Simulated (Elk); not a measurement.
# CeTe2: which magnetic order is lowest, part 2 of 2

Aim: find out whether CeTe2 carries moments, and which collinear order costs least.

Elk 11.2.3 (patched build); PBE with U = 6.00 eV on Ce f; all-electron APW+lo, Dirac cores, scalar-relativistic bands.

So far. Step 2 (Start 1: ferro ++): After 32 cycles the largest moment stands at 0.999 μB.

The database entry behind the starting cell differs from later determinations by our own check (an axis about 1.1 % long against later determinations), so it need not match the best structure at ambient conditions.

### 3. Run 2 (antiferro +-)

An opposed order shows whether the pairs that it reverses prefer unlike signs.

Contents of elk.in:

```
tasks
  0

xctype
  20

rgkmax
  7.0

nempty
  8

swidth
  0.000735

reducebf
  0.6

epsengy
  1e-05

maxscl
  100

lmaxi
  3

spinpol
  .true.

sppath
  './'

avec
  8.54156208331 0.00000000000 0.00000000000
  0.00000000000 8.54156208331 0.00000000000
  0.00000000000 0.00000000000 17.23430225659

atoms
  2
  'Ce.in'
  2
  0.5000000000 0.0000000000 0.2600000000   0.000000 0.000000 -0.100000
  0.0000000000 0.5000000000 0.7400000000   0.000000 0.000000 0.100000
  'Te.in'
  4
  0.0000000000 0.0000000000 0.0000000000   0.000000 0.000000 0.000000
  0.5000000000 0.5000000000 0.0000000000   0.000000 0.000000 0.000000
  0.5000000000 0.0000000000 0.6250000000   0.000000 0.000000 0.000000
  0.0000000000 0.5000000000 0.3750000000   0.000000 0.000000 0.000000

ngridk
  6 6 4

dft+u
  1 1
  1 3 0.220496 0.000000
```

Run with:

```console
$ OMP_NUM_THREADS=4 elk
```

Numbers of over 12 decimals in the logs are rounded to 6 here.

Log:

```text
Warning(init1): few empty states an atom for a second variation :    8.000000000
 they are its basis, with spin, DFT+U, afieldc (12 by default), in Hartree-Fock and RDMFT; 30 and more for pressures
Warning(gndstate): core states of species 1 leak from the muffin-tin :   0.1318627969E-03
Warning(gndstate): core states of species 2 leak from the muffin-tin :   0.4020704166E-03
Warning(gndstate): forces or DFT+U at lmaxo under 8 : 6
  [figures from our tests cut]: type lmaxo 8 and lmaxapw 10

--- INFO.OUT ---
┌─────────────────────────┐
│ Elk code version 11.2.3 │
└─────────────────────────┘

All units are atomic (Hartree, Bohr, etc.)

┌─────────────────────────────────────────────────┐
│ Ground-state run starting from atomic densities │
└─────────────────────────────────────────────────┘

Lattice vectors :
   8.541562083       0.000000000       0.000000000
   0.000000000       8.541562083       0.000000000
   0.000000000       0.000000000       17.23430226

Species : 1 (Ce)
 parameters loaded from : Ce.in
 name : cerium
 nuclear charge    :   -58.00000000
 electronic charge :    58.00000000
 atomic mass :    255415.8431
 muffin-tin radius :    2.800000000
 number of radial points in muffin-tin :   1393
 inner part over the whole radius :   0.9900370278E-02
 number on inner part of muffin-tin    :    996
 approximate nuclear radius :   0.9281611070E-04
 number of mesh points to nuclear radius :    506
 atomic positions (lattice), magnetic fields (Cartesian) :
  1 :   0.25000000  0.25000000  0.26000000    0.00000000  0.00000000 -0.10000000
  2 :  -0.25000000 -0.25000000 -0.26000000    0.00000000  0.00000000  0.10000000

Species : 2 (Te)
 parameters loaded from : Te.in
 name : tellurium
 nuclear charge    :   -52.00000000
 electronic charge :    52.00000000
 atomic mass :    232600.5708
 muffin-tin radius :    2.600000000
 number of radial points in muffin-tin :   1193
 inner part over the whole radius :   0.9992174838E-02
 number on inner part of muffin-tin    :    851
 approximate nuclear radius :   0.8944870508E-04
 number of mesh points to nuclear radius :    430
 atomic positions (lattice), magnetic fields (Cartesian) :
  1 :  -0.25000000  0.25000000  0.00000000    0.00000000  0.00000000  0.00000000
  2 :   0.25000000 -0.25000000  0.00000000    0.00000000  0.00000000  0.00000000
  3 :   0.25000000  0.25000000 -0.37500000    0.00000000  0.00000000  0.00000000
  4 :  -0.25000000 -0.25000000  0.37500000    0.00000000  0.00000000  0.00000000

Total number of atoms per unit cell :    6
Total muffin-tin volume :    478.3933517
 ratio of muffin-tin to unit cell volume :   0.3804668533

Spin treatment :
 spin-polarised
 global magnetic field (Cartesian) :    0.000000000       0.000000000       0.000000000
 collinear magnetisation in z-direction

Number of Bravais lattice symmetries :   16
Number of crystal symmetries         :   16
Crystal has inversion symmetry
Real symmetric eigensolver will be used

k-point grid :      6     6     4
k-point offset :    0.000000000       0.000000000       0.000000000
k-point set is reduced with full crystal symmetry group
Total number of k-points :       30

Muffin-tin radius times maximum |G+k| :    7.000000000
 using average radius
Maximum |G+k| for APW functions       :    2.625000000
Maximum (1/2)|G+k|²                   :    3.445312500
Maximum |G| for potential and density :    12.00000000
Constant for pseudocharge density :    8
 order of it for each species :   15  15
 order of it for pair densities of each species (exact exchange by exxq0 0: 15) :   11   9
Radial integration step length :    1

G-vector grid sizes :     35    35    70
Number of G-vectors :    36693

Maximum angular momentum used for
 APW functions            :    8
 outer part of muffin-tin :    6
 inner part of muffin-tin :    3

Number of empty states         :     48
Total number of valence states :    186
Total number of core states    :    236

Third-order local-orbitals added for an l without core states : T
Total number of local-orbitals :    114

Exchange-correlation functional :     20     0     0
 Perdew-Burke-Ernzerhof, Phys. Rev. Lett. 77, 3865 (1996)
 gradient requirement :    1
 generalised gradient approximation (GGA)

DFT+U calculation
 fully localised limit (FLL)
 see Phys. Rev. B 52, R5467 (1995)
 species : 1 (Ce), l = 3, U =   0.22049600, J =   0.00000000

Smearing type :    3
 Fermi-Dirac
Smearing width :   0.7350000000E-03
Effective electronic temperature (K) :    232.0946432

Mixing type :    3
 Broyden mixing, J. Phys. A: Math. Gen. 17, L317 (1984)

Kohn-Sham potential initialised from atomic data

┌──────────────────────────────┐
│ Self-consistent loop started │
└──────────────────────────────┘

┌─────────────────┐
│ Loop number : 1 │
└─────────────────┘

Energies :
 Fermi                       :     0.198644
 sum of occupied eigenvalues :     -27466.990117931
 electron kinetic            :      47737.250095509
 core electron kinetic       :      46957.632568065
 Coulomb                     :     -91533.641486052
 Coulomb potential           :     -73803.698380117
 nuclear-nuclear             :     -4188.7677594827
 electron-nuclear            :     -100961.75336031
 Hartree                     :      13616.879633739
 Madelung                    :     -54631.792295994
 xc potential                :     -1400.5312270250
 xc effective B-field        :    -0.11584597383152E-02
 external B-field            :      0.000000
 exchange                    :     -1105.2477769436
 correlation                 :     -17.685283341773
 DFT+U                       :     0.21395636068688E-03
 electron entropic           :    -0.15240638243799E-03
 total energy                :     -44919.324389279
 (external B-field energy excluded from total)

Density of states at Fermi energy :    88.80654835
 (states/Hartree/unit cell)

Estimated indirect band gap :   0.1061118477E-02
 from k-point 15 to k-point 29
Estimated direct band gap   :   0.5554252814E-02
 at k-point 29

Charges :
 core                        :    236.0000000
 valence                     :    88.00000000
 interstitial                :    13.98266678
 muffin-tins (core leakage)
  species : 1 (Ce)
   atom 1                    :    54.42712976     (  0.1797091624E-03)
   atom 2                    :    54.42712976     (  0.1797091624E-03)
  species : 2 (Te)
   atom 1                    :    50.34475442     (  0.4121649105E-03)
   atom 2                    :    50.34475442     (  0.4121649105E-03)
   atom 3                    :    50.23678243     (  0.4089127710E-03)
   atom 4                    :    50.23678243     (  0.4089127710E-03)
 total in muffin-tins        :    310.0173332
 total calculated charge     :    323.9980554
 total charge                :    324.0000000
 error                       :   0.1944606059E-02

Moments :
 interstitial                :   0.5997820910E-16
 muffin-tins
  species : 1 (Ce)
   atom 1                    :   0.1486192188
   atom 2                    :  -0.1486192188
  species : 2 (Te)
   atom 1                    :   0.5117152432E-20
   atom 2                    :  -0.5117152432E-20
   atom 3                    :   0.1479641314E-01
   atom 4                    :  -0.1479641314E-01
 total in muffin-tins        :    0.000000000
 total moment                :   0.5997820910E-16

[... earlier loops left out ...]

┌──────────────────┐
│ Loop number : 27 │
└──────────────────┘

Energies :
 Fermi                       :     0.271306
 sum of occupied eigenvalues :     -27450.919744116
 electron kinetic            :      47773.971852070
 core electron kinetic       :      46963.349579856
 Coulomb                     :     -91567.253015388
 Coulomb potential           :     -73755.390749333
 nuclear-nuclear             :     -4188.7677594827
 electron-nuclear            :     -101078.00521574
 Hartree                     :      13699.519959838
 Madelung                    :     -54689.557640722
 xc potential                :     -1469.4368901218
 xc effective B-field        :    -0.63956721927944E-01
 external B-field            :      0.000000
 exchange                    :     -1107.7892526945
 correlation                 :     -17.709741164157
 DFT+U                       :     0.209240
 electron entropic           :    -0.89550828352476E-04
 total energy                :     -44918.571007018
 (external B-field energy excluded from total)

Density of states at Fermi energy :    45.05043599
 (states/Hartree/unit cell)

Estimated indirect band gap :   0.2401827258E-02
 from k-point 28 to k-point 2
Estimated direct band gap   :   0.1612867827E-01
 at k-point 2

Charges :
 core                        :    236.0000000
 valence                     :    88.00000000
 interstitial                :    12.86232018
 muffin-tins (core leakage)
  species : 1 (Ce)
   atom 1                    :    55.55671014     (  0.1318627969E-03)
   atom 2                    :    55.55671014     (  0.1318627969E-03)
  species : 2 (Te)
   atom 1                    :    49.99724869     (  0.4020540010E-03)
   atom 2                    :    49.99724869     (  0.4020540010E-03)
   atom 3                    :    50.01488108     (  0.4020704166E-03)
   atom 4                    :    50.01488108     (  0.4020704166E-03)
 total in muffin-tins        :    311.1376798
 total calculated charge     :    323.9981201
 total charge                :    324.0000000
 error                       :   0.1879874115E-02

Moments :
 interstitial                :  -0.1569197755E-16
 muffin-tins
  species : 1 (Ce)
   atom 1                    :  -0.9984322014
   atom 2                    :   0.9984322014
  species : 2 (Te)
   atom 1                    :   0.1845347795E-21
   atom 2                    :  -0.1845347795E-21
   atom 3                    :  -0.7886758794E-02
   atom 4                    :   0.7886758794E-02
 total in muffin-tins        :    0.000000000
 total moment                :  -0.1569197755E-16

┌──────────────────────────────┐
│ Self-consistent loop stopped │
└──────────────────────────────┘

Warning : core states of species 1 leak from the muffin-tin :   0.1318627969E-03

Warning : core states of species 2 leak from the muffin-tin :   0.4020704166E-03

Warning : forces or DFT+U at lmaxo under 8 : 6

Wrote STATE.OUT
```

Elapsed: 12 min, on 4 threads of Arm Neoverse V1, shared host; peak memory 0.8 GiB.

Spin moment in the muffin-tin sphere by atom:

```csv
atom,spin moment in the muffin-tin sphere (μB)
Ce1,-0.998
Ce2,0.998
Te3,0.000
Te4,0.000
Te5,-0.008
Te6,0.008
```

This step gave:

- density of states at the Fermi level: 1.656 states/eV/cell
- moment between the spheres: 0 μB
- magnetization: 0 μB
- final state: antiferromagnetic

The seeded moments ended reversed as a whole, which leaves the pattern as it was.

It lies 161 meV a seeded atom under the first start, and its largest moment is 0.998 μB against 0.999 μB.

### 4. Order 3, typed as no spin polarisation

A run without seeds gives the energy of the state without moments.

Edit elk.in of step 3 so:

```diff
@@ -15,5 +15,2 @@
 
-reducebf
-  0.6
-
 epsengy
@@ -26,5 +23,2 @@
   3
-
-spinpol
-  .true.
 
@@ -42,4 +36,4 @@
   2
-  0.5000000000 0.0000000000 0.2600000000   0.000000 0.000000 -0.100000
-  0.0000000000 0.5000000000 0.7400000000   0.000000 0.000000 0.100000
+  0.5000000000 0.0000000000 0.2600000000   0.000000 0.000000 0.000000
+  0.0000000000 0.5000000000 0.7400000000   0.000000 0.000000 0.000000
   'Te.in'
```

Run with:

```console
$ OMP_NUM_THREADS=4 elk
```

Log:

```text
Warning(init1): few empty states an atom for a second variation :    8.000000000
 they are its basis, with spin, DFT+U, afieldc (12 by default), in Hartree-Fock and RDMFT; 30 and more for pressures
Warning(gndstate): failed to reach self-consistency after 100 loops
Warning(gndstate): core states of species 1 leak from the muffin-tin :   0.1209830465E-03
Warning(gndstate): core states of species 2 leak from the muffin-tin :   0.4025336183E-03
Warning(gndstate): forces or DFT+U at lmaxo under 8 : 6
[...]
atom 3                    :    50.01777780     (  0.4017797142E-03)
   atom 4                    :    50.01777780     (  0.4017797142E-03)
 total in muffin-tins        :    310.6874233
 total calculated charge     :    323.9982192
 total charge                :    324.0000000
[...]
┌──────────────────────────────┐
│ Self-consistent loop stopped │
└──────────────────────────────┘

Warning : core states of species 1 leak from the muffin-tin :   0.1209830465E-03

Warning : core states of species 2 leak from the muffin-tin :   0.4025336183E-03

Warning : forces or DFT+U at lmaxo under 8 : 6

Wrote STATE.OUT

[key lines of the parts left out:]
total energy                :     -44909.852032784
```

Elapsed: 12 min, on 4 threads; peak memory 0.5 GiB.

No converged result was reached; the numbers in the log don't describe the system.

The energy still jumps by eV from cycle to cycle: the cycles are not settling, and other mixing or another start is needed.

After 100 loops the RMS change of the potential stands at 2e-01 Ha, and it does not fall steadily.

### 5. Energies of the orders

These are free energies at a smearing of 0.02 eV, so its entropy term is in the differences. They are divided by the number of seeded atoms, so that cells of unlike size compare.

Orders:

```csv
start,final state,typed order kept,energy over the lowest (meV a seeded atom),largest sphere moment (μB),net moment (μB a primitive cell),DOS at the Fermi level (states/eV a primitive cell),mesh matched,CPU time (s)
ferro ++,ferromagnetic,yes,161.3,0.9994,2.01,0.5975,yes,3239
antiferro +-,antiferromagnetic,yes,0,0.9984,0,1.656,yes,2646
```

### 6. What came out

```
moments, largest by run : 0.999, 0.998 μB
spread of the energies  : 161 meV a seeded atom
```

What this shows: No order can be named lowest. Under a U these runs may have ended in unlike orbital states: their energies lie far apart for exchange between like ions, or the runs differ in kind. The occupations were not compared, so the differences can't be taken as exchange energies. Open f shells have many stationary orbital fillings, so the state need not be the lowest, and spin-only moments miss the orbital part. With a GGA and lmaxo under 10 this build's totals carry angular errors that reach some ten meV an atom in oxides, so smaller differences are in doubt.

[Logs and program files are shortened in this print: banners, set-up blocks, solver, clock and traceback lines can be left out without a mark of their own.]

[Logs are printed without paths, hosts, clocks, repeated set-up lines and the standing remarks that a program may print on its own settings, such as how far it seeks lower states.]

[Hosts, paths, dates, database ids (printed as entryN), source tags and the programs' standing remarks are cut or masked in the printed files.]

[Where a cell is said to come from a database of computed structures, the database is the Materials Project.]
